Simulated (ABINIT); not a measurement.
# CaF2 (Fluorite): G0W0 in ABINIT against the plane-wave cutoff

How does the gap of CaF2 (Fluorite) converge in the plane-wave cutoff?

Main program and level: ABINIT 10.8.3; LDA and many-body steps on it, plane waves.

## 1. Starting point

The structure is cubic, space group Fm-3m (No. 225). The conventional cell has a = 5.462 Å, b = 5.462 Å, c = 5.462 Å, α = 90.00°, β = 90.00°, γ = 90.00°. Nearest to Ca lie 8 F at 2.37 Å. Nearest to F lie 4 Ca at 2.37 Å. Farther neighbours and most contacts between anions are not listed.

The cell and positions come from the Crystallography Open Database and are kept as given unless a step says otherwise.

## 2. Empty states on the mesh, 4×4×4 mesh, 86 bands

This step: ABINIT 10.8.3; DFT, LDA, plane waves, norm-conserving pseudopotentials.

The sums over transitions need many empty states on a uniform mesh; this step solves for them.

File run.abi:

```
acell 3*1.0 Angstrom
rprim 
  0.000000000000 2.731000000000 2.731000000000
  2.731000000000 0.000000000000 2.731000000000
  2.731000000000 2.731000000000 -0.000000000000
ntypat 2
znucl 20 9
natom 3
typat 1 2 2
xred 
  0.000000000000 0.000000000000 0.000000000000
  0.250000000000 0.250000000000 0.250000000000
  0.750000000000 0.750000000000 0.750000000000
pp_dirpath "pseudos"
pseudos "Ca.upf, F.upf"
ecut 36
ngkpt 4 4 4
nshiftk 1
shiftk 0 0 0
kptopt 1
chksymbreak 0
irdden 1
istwfk *1
nband 86
prtvol 0
optdriver 6
gwr_task "HDIAGO"
paral_kgb 0
occopt 1
indata_prefix "in"
outdata_prefix "out"
tmpdata_prefix "tmp"
```

Run with:

```bash
$ OMP_NUM_THREADS=1 mpirun -n 4 abinit run.abi > log
```

Numbers of over 12 decimals in the logs are rounded to 6 here.

What it wrote:

```text
.Version 10.8.3 of ABINIT. v10.8.2 released Aug 2026.

 Symmetries : space group Fm -3 m (#225); Bravais cF (face-center cubic)
[... echo of the input left out ...]
== DATASET  1 ==================================================================
-   mpi_nproc: 4, omp_nthreads: 1 (-1 if OMP is not activated)

--- !DatasetInfo
iteration_state: {dtset: 1, }
dimensions: {natom: 3, nkpt: 8, mband: 86, nsppol: 1, nspinor: 1, nspden: 1, mpw: 2874, }
cutoff_energies: {ecut:  36.0, pawecutdg:  -1.0, }
[...]
Indirect band gap semiconductor
 Fundamental gap:     6.948 (eV)
   VBM:     0.748 (eV) at k: [ 5.0000E-01,  5.0000E-01,  0.0000E+00]
   CBM:     7.696 (eV) at k: [ 0.0000E+00,  0.0000E+00,  0.0000E+00]
 Direct gap:         7.206 (eV) at k: [ 0.0000E+00,  0.0000E+00,  0.0000E+00]

== END DATASET(S) ==============================================================
================================================================================

 -outvars: echo values of variables after computation  --------
           etotal      0.0000000000E+00
            nband          86
             nkpt           8
          spgroup         225
 [... the other variables as echoed above ...]

 Calculation completed.
```

Elapsed: 41 s, on 4 MPI ranks of Arm Neoverse V1, shared host; peak memory 2 GiB; 2.7 min of CPU time.

Numbers from this step:

```
gap                                                           : 6.948 eV
k of the valence top                                          : 0.5, 0.5, 0
k of the conduction bottom                                    : 0, 0, 0
least direct gap                                              : 7.206 eV
k points computed                                             : 8
lowest point of the top converged band, above the valence top : 73.3676 eV
```

On this mesh the gap is 6.948 eV.

The density comes from a self-consistent run that is not shown.

## 3. Empty states on the mesh, 4×4×4 mesh, 32 bands

Changes to run.abi since step 2:

```diff
@@ -15,3 +15,3 @@
 pseudos "Ca.upf, F.upf"
-ecut 36
+ecut 22
 ngkpt 4 4 4
@@ -21,10 +21,10 @@
 chksymbreak 0
+iscf -2
 irdden 1
 istwfk *1
-nband 86
+nband 32
+nbdbuf 4
+tolwfr 1e-09
+nstep 60
 prtvol 0
-optdriver 6
-gwr_task "HDIAGO"
-paral_kgb 0
-occopt 1
 indata_prefix "in"
```

What it wrote:

```text
.Version 10.8.3 of ABINIT. v10.8.2 released Aug 2026.

 Symmetries : space group Fm -3 m (#225); Bravais cF (face-center cubic)
[... echo of the input left out ...]
== DATASET  1 ==================================================================
-   mpi_nproc: 4, omp_nthreads: 1 (-1 if OMP is not activated)

--- !DatasetInfo
iteration_state: {dtset: 1, }
dimensions: {natom: 3, nkpt: 8, mband: 32, nsppol: 1, nspinor: 1, nspden: 1, mpw: 1363, }
cutoff_energies: {ecut:  22.0, pawecutdg:  -1.0, }
[...]
0.44284    0.44284    0.63573    0.63573    0.63573    0.85082    0.89096    0.89096
   0.96458    0.96458    0.96458    1.02851    1.02851    1.02851    1.23826    1.32218
 prteigrs : prtvol=0 or 1, do not print more k-points.

== END DATASET(S) ==============================================================
================================================================================

 -outvars: echo values of variables after computation  --------
            nband          32
             nkpt           8
          spgroup         225
 [... the other variables as echoed above ...]

 Calculation completed.
```

Wall time 2.9 s (4 MPI ranks); peak memory 0.07 GiB; 11 s of CPU time.

This step gave:

```yaml
gap: 6.932 eV
k_of_the_valence_top: 0.5, 0.5, 0
k_of_the_conduction_bottom: 0, 0, 0
least_direct_gap: 7.166 eV
k_points_computed: 8
lowest_point_of_the_top_converged_band_above_the_valence_top: 27.20 eV
```

On this mesh the gap is 6.932 eV.

## 4. Empty states on the mesh, 4×4×4 mesh, 32 bands

Changes to run.abi since step 3:

```diff
@@ -15,3 +15,3 @@
 pseudos "Ca.upf, F.upf"
-ecut 22
+ecut 29
 ngkpt 4 4 4
```

What it wrote:

```text
.Version 10.8.3 of ABINIT. v10.8.2 released Aug 2026.

 Symmetries : space group Fm -3 m (#225); Bravais cF (face-center cubic)
[... echo of the input left out ...]
== DATASET  1 ==================================================================
-   mpi_nproc: 4, omp_nthreads: 1 (-1 if OMP is not activated)

--- !DatasetInfo
iteration_state: {dtset: 1, }
dimensions: {natom: 3, nkpt: 8, mband: 32, nsppol: 1, nspinor: 1, nspden: 1, mpw: 2085, }
cutoff_energies: {ecut:  29.0, pawecutdg:  -1.0, }
[...]
0.43946    0.43946    0.63499    0.63499    0.63499    0.85002    0.88718    0.88718
   0.95410    0.95410    0.95410    1.02342    1.02342    1.02342    1.24356    1.32142
 prteigrs : prtvol=0 or 1, do not print more k-points.

== END DATASET(S) ==============================================================
================================================================================

 -outvars: echo values of variables after computation  --------
            nband          32
             nkpt           8
          spgroup         225
 [... the other variables as echoed above ...]

 Calculation completed.
```

Elapsed: 4 s, on 4 MPI ranks; peak memory 0.24 GiB; 15 s of CPU time.

Numbers from this step:

- gap: 6.947 eV
- k of the valence top: 0.5, 0.5, 0
- k of the conduction bottom: 0, 0, 0
- least direct gap: 7.203 eV
- k points computed: 8
- lowest point of the top converged band, above the valence top: 27.10 eV

On this mesh the gap is 6.947 eV.

## 5. Empty states on the mesh, 4×4×4 mesh, 32 bands

Changes to run.abi since step 4:

```diff
@@ -15,3 +15,3 @@
 pseudos "Ca.upf, F.upf"
-ecut 29
+ecut 45
 ngkpt 4 4 4
```

What it wrote:

```text
.Version 10.8.3 of ABINIT. v10.8.2 released Aug 2026.

 Symmetries : space group Fm -3 m (#225); Bravais cF (face-center cubic)
[... echo of the input left out ...]
== DATASET  1 ==================================================================
-   mpi_nproc: 4, omp_nthreads: 1 (-1 if OMP is not activated)

--- !DatasetInfo
iteration_state: {dtset: 1, }
dimensions: {natom: 3, nkpt: 8, mband: 32, nsppol: 1, nspinor: 1, nspden: 1, mpw: 3996, }
cutoff_energies: {ecut:  45.0, pawecutdg:  -1.0, }
[...]
0.43936    0.43936    0.63484    0.63484    0.63484    0.85000    0.88703    0.88703
   0.95344    0.95344    0.95344    1.02246    1.02246    1.02246    1.24440    1.32129
 prteigrs : prtvol=0 or 1, do not print more k-points.

== END DATASET(S) ==============================================================
================================================================================

 -outvars: echo values of variables after computation  --------
            nband          32
             nkpt           8
          spgroup         225
 [... the other variables as echoed above ...]

 Calculation completed.
```

The job ended after 6.1 s (4 MPI ranks; peak memory 0.28 GiB).

This step gave:

```yaml
gap: 6.948 eV
k_of_the_valence_top: 0.5, 0.5, 0
k_of_the_conduction_bottom: 0, 0, 0
least_direct_gap: 7.206 eV
k_points_computed: 8
lowest_point_of_the_top_converged_band_above_the_valence_top: 27.07 eV
```

On this mesh the gap is 6.948 eV.

## 6. Screening, 4×4×4 mesh, 28 bands, screening to 106.1 eV

The RPA dielectric matrix is built and inverted for each q.

This step: RPA screening on LDA, plane waves, norm-conserving pseudopotentials.

Changes to run.abi since step 5:

```diff
@@ -15,3 +15,3 @@
 pseudos "Ca.upf, F.upf"
-ecut 45
+ecut 22
 ngkpt 4 4 4
@@ -21,10 +21,11 @@
 chksymbreak 0
-iscf -2
-irdden 1
 istwfk *1
-nband 32
-nbdbuf 4
-tolwfr 1e-09
-nstep 60
-prtvol 0
+occopt 1
+irdwfk 1
+optdriver 3
+nband 28
+ecuteps 3.9
+inclvkb 2
+awtr 1
+symchi 1
 indata_prefix "in"
```

What it wrote:

```text
.Version 10.8.3 of ABINIT. v10.8.2 released Aug 2026.

 Symmetries : space group Fm -3 m (#225); Bravais cF (face-center cubic)
[... echo of the input left out ...]
== DATASET  1 ==================================================================
-   mpi_nproc: 4, omp_nthreads: 1 (-1 if OMP is not activated)

--- !DatasetInfo
iteration_state: {dtset: 1, }
dimensions: {natom: 3, nkpt: 8, mband: 28, nsppol: 1, nspinor: 1, nspden: 1, mpw: 1363, }
cutoff_energies: {ecut:  22.0, pawecutdg:  -1.0, }
electrons: {nelect:   2.40000000E+01, charge:   0.00000000E+00, occopt:   1.00000000E+00, tsmear:   1.00000000E-02, }

 SCREENING: Calculation of the susceptibility and dielectric matrices

 Based on a program developped by R.W. Godby, V. Olevano, G. Onida, and L. Reining.
 Incorporated in ABINIT by V. Olevano, G.-M. Rignanese, and M. Torrent.
.Using double precision arithmetic ; gwpc =  8

[... cell and pseudopotentials left out ...]
--------------------------------------------------------------------------------

 ==== K-mesh for the wavefunctions ====
 Number of points in the irreducible wedge :     8
[... list of points left out ...]
 Together with 48 symmetry operations and time-reversal symmetry
 yields    64 points in the full Brillouin Zone.

 ==== Q-mesh for the screening function ====
 Number of points in the irreducible wedge :     8
[... list of points left out ...]
 Together with 48 symmetry operations and time-reversal symmetry
 yields    64 points in the full Brillouin Zone.

 setmesh: FFT mesh size selected  =    24x   24x   24
          total number of points  =        13824

 vcoul_init : cutoff-mode = AUXILIARY_FUNCTION
 q-points for optical limit:   1
     1)      0.000010    0.000020    0.000030

- screening: taking advantage of time-reversal symmetry
- Maximum band index for partially occupied states nbvw = 12
- Remaining bands to be divided among processors   nbcw = 16
- Number of bands treated by each node ~4

 Number of electrons calculated from density =   24.0000; Expected =   24.0000
 average of density, n =  0.087301
 r_s =    1.3984
 omega_plasma =   28.5013 [eV]

 calculating chi0 at frequencies [eV] :
  1    0.000000E+00    0.000000E+00
  2    0.000000E+00    2.850135E+01

--------------------------------------------------------------------------------
  q-point number  1        q = ( 0.000000, 0.000000, 0.000000) [r.l.u.]
--------------------------------------------------------------------------------
[... chi0 elements left out ...]
 For q-point:  0.000010 0.000020 0.000030
  dielectric constant =   2.1965
  dielectric constant without local fields =   2.3484

  Average fulfillment of the sum rule on Im[epsilon] for q-point    1 :     21.60  [%]
[... wings left out ...]
  q-point number  2        q = ( 0.250000, 0.000000, 0.000000) [r.l.u.]
--------------------------------------------------------------------------------
[... chi0 elements left out ...]
  Average fulfillment of the sum rule on Im[epsilon] for q-point    2 :     40.38  [%]

 [... 6 further q-points ...]
```

It took 4.4 s on 4 MPI ranks; peak memory 0.39 GiB; 17 s of CPU time.

Numbers from this step:

| Quantity | Value |
| --- | --- |
| ε∞ with local fields, on this mesh, along the program's q direction | 2.196 |
| the same without local fields | 2.348 |
| plasma frequency | 28.50 eV |
| plane waves in the screening matrix | 113 |

Local fields lower ε∞ by 6 %. On a Γ-centred mesh this coarse the value itself is usually too large, while a short band sum pulls it down.

## 7. 22 Ha

This step: G0W0 on LDA, plane waves, norm-conserving pseudopotentials.

Changes to run.abi since step 6:

```diff
@@ -24,8 +24,17 @@
 irdwfk 1
-optdriver 3
+optdriver 4
 nband 28
+gwcalctyp 0
+ecutsigx 22
+symsigma 1
+nkptgw 2
+kptgw 
+  0.5000000000 0.5000000000 0.0000000000
+  0.0000000000 0.0000000000 0.0000000000
+bdgw 
+  10 14
+  10 15
 ecuteps 3.9
-inclvkb 2
-awtr 1
-symchi 1
+irdscr 1
+ppmodel 1
 indata_prefix "in"
```

What it wrote:

```text
.Version 10.8.3 of ABINIT. v10.8.2 released Aug 2026.

 Symmetries : space group Fm -3 m (#225); Bravais cF (face-center cubic)
[... echo of the input left out ...]
== DATASET  1 ==================================================================
-   mpi_nproc: 4, omp_nthreads: 1 (-1 if OMP is not activated)

--- !DatasetInfo
iteration_state: {dtset: 1, }
dimensions: {natom: 3, nkpt: 8, mband: 28, nsppol: 1, nspinor: 1, nspden: 1, mpw: 1363, }
cutoff_energies: {ecut:  22.0, pawecutdg:  -1.0, }
electrons: {nelect:   2.40000000E+01, charge:   0.00000000E+00, occopt:   1.00000000E+00, tsmear:   1.00000000E-02, }

 SIGMA: Calculation of the GW corrections

 Based on a program developped by R.W. Godby, V. Olevano, G. Onida, and L. Reining.
 Incorporated in ABINIT by V. Olevano, G.-M. Rignanese, and M. Torrent.
.Using double precision arithmetic ; gwpc =  8

[... cell and pseudopotentials left out ...]
--------------------------------------------------------------------------------

 ==== K-mesh for the wavefunctions ====
 Number of points in the irreducible wedge :     8
[... list of points left out ...]
 Together with 48 symmetry operations and time-reversal symmetry
 yields    64 points in the full Brillouin Zone.

 ==== Q-mesh for screening function ====
 Number of points in the irreducible wedge :     8
[... list of points left out ...]
 Together with 48 symmetry operations and time-reversal symmetry
 yields    64 points in the full Brillouin Zone.

 vcoul_init : cutoff-mode = AUXILIARY_FUNCTION
 q-points for optical limit:   1
     1)      0.000010    0.000020    0.000030
 setmesh: FFT mesh size selected  =    32x   32x   32
          total number of points  =        32768

 Number of electrons calculated from density =   24.0000; Expected =   24.0000
 average of density, n =  0.087301
 r_s =    1.3984
 omega_plasma =   28.5013 [eV]

 === KS Band Gaps ===
  >>>> For spin  1
   Minimum direct gap =   7.1661 [eV], located at k-point      :   0.0000  0.0000  0.0000
   Fundamental gap    =   6.9321 [eV], Top of valence bands at :   0.5000  0.5000  0.0000
                                       Bottom of conduction at :   0.0000  0.0000  0.0000
 SIGMA fundamental parameters:
 PLASMON POLE MODEL  1
 number of plane-waves for SigmaX                 1363
 number of plane-waves for SigmaC and W            113
 number of plane-waves for wavefunctions          1363
 number of bands                                    28
 number of independent spin polarizations            1
 number of spinorial components                      1
 number of k-points in IBZ                           8
 number of q-points in IBZ                           8
 number of symmetry operations                      48
 number of k-points in BZ                           64
 number of q-points in BZ                           64
 number of frequencies for dSigma/dE                 9
 frequency step for dSigma/dE [eV]                0.25
 number of omega for Sigma on real axis              0
 max omega for Sigma on real axis  [eV]           0.00
 zcut for avoiding poles [eV]                     0.10

 EPSILON^-1 parameters (SCR file):
 dimension of the eps^-1 matrix on file            113
 dimension of the eps^-1 matrix used               113
 number of plane-waves for wavefunctions          1363
 number of bands                                    28
 number of q-points in IBZ                           8
 number of frequencies                               2
 number of real frequencies                          1
 number of imag frequencies                          1

 matrix elements of self-energy operator (all in [eV])

 Perturbative Calculation

--- !SelfEnergy_ee
iteration_state: {dtset: 1, }
kpoint     : [   0.500,    0.500,    0.000, ]
spin       : 1
KS_gap     :    8.035
QP_gap     :   13.142
Delta_QP_KS:    5.107
data: !SigmaeeData |
     Band     E0 <VxcDFT>   SigX SigC(E0)      Z dSigC/dE  Sig(E)    E-E0       E
       10   0.340 -22.095 -29.636   5.267   0.807  -0.239 -23.930  -1.835  -1.496
       11   0.340 -22.095 -29.636   5.267   0.807  -0.239 -23.930  -1.835  -1.496
       12   0.692 -22.673 -30.272   5.342   0.812  -0.231 -24.506  -1.833  -1.141
       13   8.727 -13.366  -7.218  -2.417   0.877  -0.140 -10.092   3.274  12.001
       14  10.232 -15.843  -8.260  -2.695   0.875  -0.142 -11.564   4.279  14.511

--- !SelfEnergy_ee
iteration_state: {dtset: 1, }
kpoint     : [   0.000,    0.000,    0.000, ]
spin       : 1
KS_gap     :    7.166
QP_gap     :   11.171
Delta_QP_KS:    4.005
data: !SigmaeeData |
     Band     E0 <VxcDFT>   SigX SigC(E0)      Z dSigC/dE  Sig(E)    E-E0       E
       10   0.458 -22.244 -29.846   5.280   0.815  -0.227 -24.136  -1.892  -1.434
       11   0.458 -22.244 -29.846   5.280   0.815  -0.227 -24.136  -1.892  -1.434
       12   0.458 -22.244 -29.846   5.280   0.815  -0.227 -24.136  -1.892  -1.434
       13   7.624 -10.071  -5.164  -2.538   0.892  -0.121  -7.958   2.113   9.737
       14   9.889 -14.717  -7.086  -2.798   0.876  -0.142 -10.485   4.232  14.121
       15   9.889 -14.717  -7.086  -2.798   0.876  -0.142 -10.485   4.232  14.121

== END DATASET(S) ==============================================================
================================================================================

 -outvars: echo values of variables after computation  --------
           etotal      0.0000000000E+00
            nband          28
             nkpt           8
          spgroup         225
 [... the other variables as echoed above ...]

 Calculation completed.
```

Wall time 2.8 s (4 MPI ranks); peak memory 0.11 GiB; 11 s of CPU time.

Numbers from this step:

| Property | Result |
| --- | --- |
| G0W0 gap on the points computed | 10.88 eV |
| starting gap on the mesh | 6.932 eV |
| k of the valence top | 0.5, 0.5, 0 |
| k of the conduction bottom | 0, 0, 0 |
| Z at the valence top | 0.812 |
| Z at the conduction bottom | 0.892 |
| least direct G0W0 gap on the computed points | 11.17 eV |

(Continued in part 2 of 2.)

[Paths, hosts, dates, memory and timing lines, banners, echoed tables and standing remarks are left out of the program output.]

[Logs are printed without paths, hosts, clocks, repeated set-up lines and the standing remarks that a program may print on its own settings, such as how far it seeks lower states.]

[Runs of the session that timed out or met a known fault of the program may be left out.]

[Hosts, paths, dates, database ids (printed as entryN), source tags and the programs' standing remarks are cut or masked in the printed files.]

[G0W0 gaps are taken among the corrected bands and points alone; a level outside them can change the order at an edge.]

[Where the unnamed code stands beside ABINIT at settings called matched, ABINIT's density can come from a denser mesh and the files from another edition; pairs whose starting gaps differed by over 0.03 eV were left out, so agreement reads better than it is.]
